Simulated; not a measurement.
**Collinear magnetic orders of NiCl2**

Aim: find out whether NiCl2 carries moments, and which collinear order costs least.

Calculated with an electronic-structure code; PBEsol with U = 6 eV on Ni d; plane-wave spin-polarised DFT, collinear, PAW, self-consistent single point; PAW set soft_1.

This is a report of a sequence of runs, with most program output left out.

The database entry behind the starting cell differs from later determinations by our own check (an axis about 1.8 % long against later determinations), so it need not match the best structure at ambient conditions.

### 1. The structure

It takes space group R-3m (No. 166, trigonal). Conventional cell: a = 3.543 Å, b = 3.543 Å, c = 17.335 Å, α = 90.00°, β = 90.00°, γ = 120.00°. Nearest to Ni lie 6 Cl at 2.50 Å. Nearest to Cl lie 3 Ni at 2.50 Å. Farther neighbours and most contacts between anions are not listed.

### 2. Order 1, typed as ferro +

The first start has every moment pointing the same way.

Contents of input.yaml:

```yaml
crystal:
  lattice:
    - [1.7715, 1.0227760019, 5.7783333333]
    - [-1.7715, 1.0227760019, 5.7783333333]
    - [0.0, -2.0455520037, 5.7783333333]
  atoms:
    - { symbol: Ni, position: [0.0, 0.0, 0.0], spin: 2.0 }
    - { symbol: Cl, position: [0.25, 0.25, 0.25] }
    - { symbol: Cl, position: [0.75, 0.75, 0.75] }
magnetization:
  spin_polarized: true
kpoints:
  mp_grid: { grid: [10, 10, 10] }
hamiltonian:
  xc: pbesol
  hubbard:
    sites: [{ species: Ni, l: d, u_eff: 6.0 }]
    projectors: ortho-atomic
  pseudopotentials: { kind: paw, paw: { folder: soft_1 }, xc_functional: pbe }
scf:
  occupations: { method: fermi_dirac, width: 0.05 }
checkpoint:
  write: ground.run
  compress: false
  write_wavefunctions: false
  write_every: 100000
```

The run is started by

```bash
> dft run input.yaml --threads 4 --pin off --max-ram 8192MiB --backend cpu --events-out ev --progress --plain --runs-dir out
```

Wall time 46 s (4 threads of Arm Neoverse V1, shared host); peak memory 1.8 GiB; 2.8 min of CPU time.

Site moment by atom:

```
atom  site moment (μB)
 Ni1              1.69
 Cl2              0.12
 Cl3              0.12
```

The run ends ferromagnetic, with moments up to 1.69 μB.

### 3. Run 2 (antiferro q=(0,1/2,1/2) +−)

Wavevectors q are in fractions of the reciprocal vectors of the first cell as typed.

Opposed moments come next; the k mesh has the same density, so that energies compare.

To compare like with like, the orbital state of the lowest run so far is carried over.

This order needs a doubled cell of 6 atoms.

Contents of input.yaml:

```yaml
crystal:
  lattice:
    - [1.7715, 1.0227760019, 5.7783333333]
    - [-3.543, 2.0455520038, 11.5566666666]
    - [-1.7715, -1.0227760018, 11.5566666666]
  atoms:
    - { symbol: Ni, position: [0.0, 0.0, 0.0], spin: 2.0 }
    - { symbol: Ni, position: [0.0, 0.5, 0.0], spin: -2.0 }
    - { symbol: Cl, position: [0.25, 0.0, 0.25] }
    - { symbol: Cl, position: [0.25, 0.5, 0.25] }
    - { symbol: Cl, position: [0.75, 0.0, 0.75] }
    - { symbol: Cl, position: [0.75, 0.5, 0.75] }
magnetization:
  spin_polarized: true
kpoints:
  mp_grid: { grid: [10, 5, 10] }
hamiltonian:
  xc: pbesol
  hubbard:
    occupation_matrices:
      a0_more:
        matrix:
          - [0.998, 0.0, 0.0, 0.0, 0.0]
          - [0.0, 0.998, 0.0, 0.0, 0.0]
          - [0.0, 0.0, 0.998, 0.0, 0.0]
          - [0.0, 0.0, 0.0, 0.998, 0.0]
          - [0.0, 0.0, 0.0, 0.0, 0.998]
      a0_less:
        matrix:
          - [0.997, 0.0, 0.0, 0.0, 0.0]
          - [0.0, 0.4441, 0.0, 0.0, 0.3849]
          - [0.0, 0.0, 0.4441, 0.3849, 0.0]
          - [0.0, 0.0, 0.3849, 0.7288, 0.0]
          - [0.0, 0.3849, 0.0, 0.0, 0.7288]
    sites:
      - { site: 0, l: d, u_eff: 6.0, starting_ns: [{ spin: up, occupation_matrix: a0_more }, { spin: down, occupation_matrix: a0_less }] }
      - { site: 1, l: d, u_eff: 6.0, starting_ns: [{ spin: up, occupation_matrix: a0_less }, { spin: down, occupation_matrix: a0_more }] }
    projectors: ortho-atomic
  pseudopotentials: { kind: paw, paw: { folder: soft_1 }, xc_functional: pbe }
scf:
  occupations: { method: fermi_dirac, width: 0.05 }
  lower_state_search: "off"
checkpoint:
  write: ground.run
  compress: false
  write_wavefunctions: false
  write_every: 100000
```

The job ended after 25 s (4 threads; peak memory 1.5 GiB; 96 s of CPU time).

Site moment by atom:

```
atom  site moment (μB)
 Ni1              1.70
 Ni2             -1.70
 Cl3             -0.04
 Cl4              0.04
 Cl5             -0.04
 Cl6              0.04
```

The run ends antiferromagnetic, with moments up to 1.70 μB, 2.31 meV an atom above the first run in free energy.

### 4. Order 3, typed as antiferro q=(0,0,1/2) +−

A self-consistent run from these starting moments shows which magnetic state they lead to.

The shells start from the occupation matrices of the lowest run so far, in the hope that the orders share one orbital state.

The cell is doubled to 6 atoms to hold this order.

This run holds the same structure in another cell (b 12.259 → 6.130 Å, c 11.736 → 12.259 Å, α 16.8 → 33.6°, β 29.5 → 33.6°).

input.yaml, the sections that differ from step 3:

```yaml
crystal:
  lattice:
    - [1.7715, 1.0227760019, 5.7783333333]
    - [-1.7715, 1.0227760019, 5.7783333333]
    - [0.0, -4.0911040074, 11.5566666666]
  atoms:
    - { symbol: Ni, position: [0.0, 0.0, 0.0], spin: 2.0 }
    - { symbol: Ni, position: [0.0, 0.0, 0.5], spin: -2.0 }
    - { symbol: Cl, position: [0.25, 0.25, 0.125] }
    - { symbol: Cl, position: [0.25, 0.25, 0.625] }
    - { symbol: Cl, position: [0.75, 0.75, 0.375] }
    - { symbol: Cl, position: [0.75, 0.75, 0.875] }
kpoints:
  mp_grid: { grid: [10, 10, 5] }
# magnetization, hamiltonian, scf, checkpoint: as in step 3
```

The job ended after 15 s (4 threads; peak memory 1.3 GiB; 60 s of CPU time).

Site moment by atom:

```
atom  site moment (μB)
 Ni1              1.70
 Ni2             -1.70
 Cl3              0.04
 Cl4             -0.04
 Cl5             -0.04
 Cl6              0.04
```

The run ends antiferromagnetic, with moments up to 1.70 μB, 1.77 meV an atom above the first run in free energy.

### 5. Run 4 (antiferro q=(1/2,1/2,1/2) +−)

The density is converged from the given moments; the state reached depends on that start.

The shells start from the occupation matrices of the lowest run so far, in the hope that the orders share one orbital state.

This order needs a doubled cell of 6 atoms.

This run holds the same structure in another cell (a 6.130 → 12.259 Å, b 6.130 → 11.736 Å, c 12.259 → 11.736 Å, α 33.6 → 17.4°, β 33.6 → 16.8°, γ 33.6 → 16.8°).

input.yaml, the sections that differ from step 4:

```yaml
crystal:
  lattice:
    - [3.543, 2.0455520038, 11.5566666666]
    - [0.0, 2.0455520038, 11.5566666666]
    - [1.7715, -1.0227760018, 11.5566666666]
  atoms:
    - { symbol: Ni, position: [0.0, 0.0, 0.0], spin: 2.0 }
    - { symbol: Ni, position: [0.5, 0.0, 0.0], spin: -2.0 }
    - { symbol: Cl, position: [0.875, 0.25, 0.25] }
    - { symbol: Cl, position: [0.375, 0.25, 0.25] }
    - { symbol: Cl, position: [0.625, 0.75, 0.75] }
    - { symbol: Cl, position: [0.125, 0.75, 0.75] }
kpoints:
  mp_grid: { grid: [5, 10, 10] }
# magnetization, hamiltonian, scf, checkpoint: as in step 4
```

Elapsed: 9.5 s, on 4 threads; peak memory 0.74 GiB.

The run ends antiferromagnetic, with moments up to 1.69 μB, 0.643 meV an atom below the first run in free energy.

### 6. Run 5 (ferro +)

An open shell under U can end in several orbital states, so this order is run again from the occupation matrices of the lowest run so far.

Contents of input.yaml:

```yaml
crystal:
  lattice:
    - [1.7715, 1.0227760019, 5.7783333333]
    - [-1.7715, 1.0227760019, 5.7783333333]
    - [0.0, -2.0455520037, 5.7783333333]
  atoms:
    - { symbol: Ni, position: [0.0, 0.0, 0.0], spin: 2.0 }
    - { symbol: Cl, position: [0.25, 0.25, 0.25] }
    - { symbol: Cl, position: [0.75, 0.75, 0.75] }
magnetization:
  spin_polarized: true
kpoints:
  mp_grid: { grid: [10, 10, 10] }
hamiltonian:
  xc: pbesol
  hubbard:
    occupation_matrices:
      a0_more:
        matrix:
          - [0.998, 0.0, 0.0, 0.0, 0.0]
          - [0.0, 0.998, 0.0, 0.0, 0.0]
          - [0.0, 0.0, 0.998, 0.0, 0.0]
          - [0.0, 0.0, 0.0, 0.998, 0.0]
          - [0.0, 0.0, 0.0, 0.0, 0.998]
      a0_less:
        matrix:
          - [0.997, 0.0, 0.0, 0.0, 0.0]
          - [0.0, 0.4446, 0.0, 0.0, 0.3846]
          - [0.0, 0.0, 0.4446, 0.3846, 0.0]
          - [0.0, 0.0, 0.3846, 0.729, 0.0]
          - [0.0, 0.3846, 0.0, 0.0, 0.729]
    sites:
      - { site: 0, l: d, u_eff: 6.0, starting_ns: [{ spin: up, occupation_matrix: a0_more }, { spin: down, occupation_matrix: a0_less }] }
    projectors: ortho-atomic
  pseudopotentials: { kind: paw, paw: { folder: soft_1 }, xc_functional: pbe }
scf:
  occupations: { method: fermi_dirac, width: 0.05 }
  lower_state_search: "off"
checkpoint:
  write: ground.run
  compress: false
  write_wavefunctions: false
  write_every: 100000
```

Elapsed: 6.6 s, on 4 threads; peak memory 0.52 GiB.

The run ends ferromagnetic, with moments up to 1.69 μB.

It ends on the same state as the earlier run of this order.

### 7. Run 6 (antiferro q=(0,0,1/2) +−)

The same order again, its shells started from the orbital state of the lowest run.

Changes to input.yaml since step 6:

```diff
@@ -4,7 +4,10 @@
     - [-1.7715, 1.0227760019, 5.7783333333]
-    - [0.0, -2.0455520037, 5.7783333333]
+    - [0.0, -4.0911040074, 11.5566666666]
   atoms:
     - { symbol: Ni, position: [0.0, 0.0, 0.0], spin: 2.0 }
-    - { symbol: Cl, position: [0.25, 0.25, 0.25] }
-    - { symbol: Cl, position: [0.75, 0.75, 0.75] }
+    - { symbol: Ni, position: [0.0, 0.0, 0.5], spin: -2.0 }
+    - { symbol: Cl, position: [0.25, 0.25, 0.125] }
+    - { symbol: Cl, position: [0.25, 0.25, 0.625] }
+    - { symbol: Cl, position: [0.75, 0.75, 0.375] }
+    - { symbol: Cl, position: [0.75, 0.75, 0.875] }
 magnetization:
@@ -12,3 +15,3 @@
 kpoints:
-  mp_grid: { grid: [10, 10, 10] }
+  mp_grid: { grid: [10, 10, 5] }
 hamiltonian:
@@ -33,2 +36,3 @@
       - { site: 0, l: d, u_eff: 6.0, starting_ns: [{ spin: up, occupation_matrix: a0_more }, { spin: down, occupation_matrix: a0_less }] }
+      - { site: 1, l: d, u_eff: 6.0, starting_ns: [{ spin: up, occupation_matrix: a0_less }, { spin: down, occupation_matrix: a0_more }] }
     projectors: ortho-atomic
```

Run time: 15 s. Hardware: 4 threads; peak memory 1.3 GiB.

The run ends antiferromagnetic, with moments up to 1.70 μB, 1.77 meV an atom above the first run in free energy.

It ends on the same state as the earlier run of this order.

### 8. Start 7: antiferro q=(0,1/2,1/2) +−

An open shell under U can end in several orbital states, so this order is run again from the occupation matrices of the lowest run so far.

input.yaml, the sections that differ from step 7:

```yaml
crystal:
  lattice:
    - [1.7715, 1.0227760019, 5.7783333333]
    - [-3.543, 2.0455520038, 11.5566666666]
    - [-1.7715, -1.0227760018, 11.5566666666]
  atoms:
    - { symbol: Ni, position: [0.0, 0.0, 0.0], spin: 2.0 }
    - { symbol: Ni, position: [0.0, 0.5, 0.0], spin: -2.0 }
    - { symbol: Cl, position: [0.25, 0.0, 0.25] }
    - { symbol: Cl, position: [0.25, 0.5, 0.25] }
    - { symbol: Cl, position: [0.75, 0.0, 0.75] }
    - { symbol: Cl, position: [0.75, 0.5, 0.75] }
kpoints:
  mp_grid: { grid: [10, 5, 10] }
# magnetization, hamiltonian, scf, checkpoint: as in step 7
```

It took 25 s on 4 threads; peak memory 1.5 GiB.

The run ends antiferromagnetic, with moments up to 1.70 μB, 2.31 meV an atom above the first run in free energy.

It ends on the same state as the earlier run of this order.

### 9. The states side by side

Lowest of the starts tried; no proof of the ground state. Ranking, by row:

```csv
typed order,final state,order kept,energy over the lowest (meV an atom),energy (meV a magnetic atom),largest moment (μB),net moment (μB a cell),atoms
"antiferro q=(1/2,1/2,1/2) +-",antiferromagnetic,yes,0,0,1.692,0,6
ferro +,ferromagnetic,yes,0.643,1.929,1.694,2,3
"antiferro q=(0,0,1/2) +-",antiferromagnetic,yes,2.413,7.238,1.698,0,6
"antiferro q=(0,1/2,1/2) +-",antiferromagnetic,yes,2.95,8.851,1.7,0,6
```

### 10. Do the couplings give these energies?

Couplings from a run on the lowest state (constrained moments), the nearest shells, then any above a tenth of the largest J:

```csv
pair,distance (Å),mean J (meV),range within the shell (meV)
Ni–Ni,3.54,0.899,0
Ni–Ni,6.13,0.0113,0.0056
Ni–Ni,7.08,-0.165,0.052
Ni–Ni,7.92,-0.0146,0
Ni–Ni,9.37,-3.7e-4,0
Ni–Ni,10.02,-3.3e-4,0
```

With E = −Σ J e·e over ordered pairs, summed pair by pair out to 10.63 Å, the orders cost (meV a magnetic atom):

```
                 typed order  self-consistent  from the couplings
antiferro q=(1/2,1/2,1/2) +-              0.0                 0.0
                     ferro +              1.9                 1.9
    antiferro q=(0,0,1/2) +-              7.2                 7.4
  antiferro q=(0,1/2,1/2) +-              8.9                 9.0
```

### 11. What came out

```json
{
  "lowest state found": "antiferromagnetic (typed antiferro q=(1/2,1/2,1/2) +−)",
  "largest site moment in that state": "1.69 μB",
  "net moment a cell in that state": "0 μB",
  "next state": "ferromagnetic, 1.93 meV a magnetic atom higher"
}
```

**Reading.** Of the runs that finished, the antiferromagnetic state from the start «antiferro q=(1/2,1/2,1/2) +−» lies lowest, with moments up to 1.69 μB, 1.9 meV a magnetic atom below the next, a ferromagnetic state. The two lowest states lie so close that the mesh, the functional or spin–orbit coupling could swap them. The moments on Ni change by no more than 1 % between the orders, so they keep their size. The couplings rank the orders as the self-consistent runs do; the largest miss is 0.180 meV, on an order at 7.24 meV.

Caveats: Only 4 distinct collinear end states were compared; further patterns, canted and longer-period orders are not in the ranking. The cell is a database entry; whether it is the phase that this substance takes at low temperature was not checked, so the results belong to this structure alone. The program's own search for lower states was off in the run that this rests on.

[Logs and program files are shortened in this print: banners, set-up blocks, solver, clock and traceback lines can be left out without a mark of their own.]

[Logs are printed without paths, hosts, clocks, repeated set-up lines and the standing remarks that a program may print on its own settings, such as how far it seeks lower states.]

[Hosts, paths, dates, database ids (printed as entryN), source tags and the programs' standing remarks are cut or masked in the printed files.]

[Where a cell is said to come from a database of computed structures, the database is the Materials Project.]
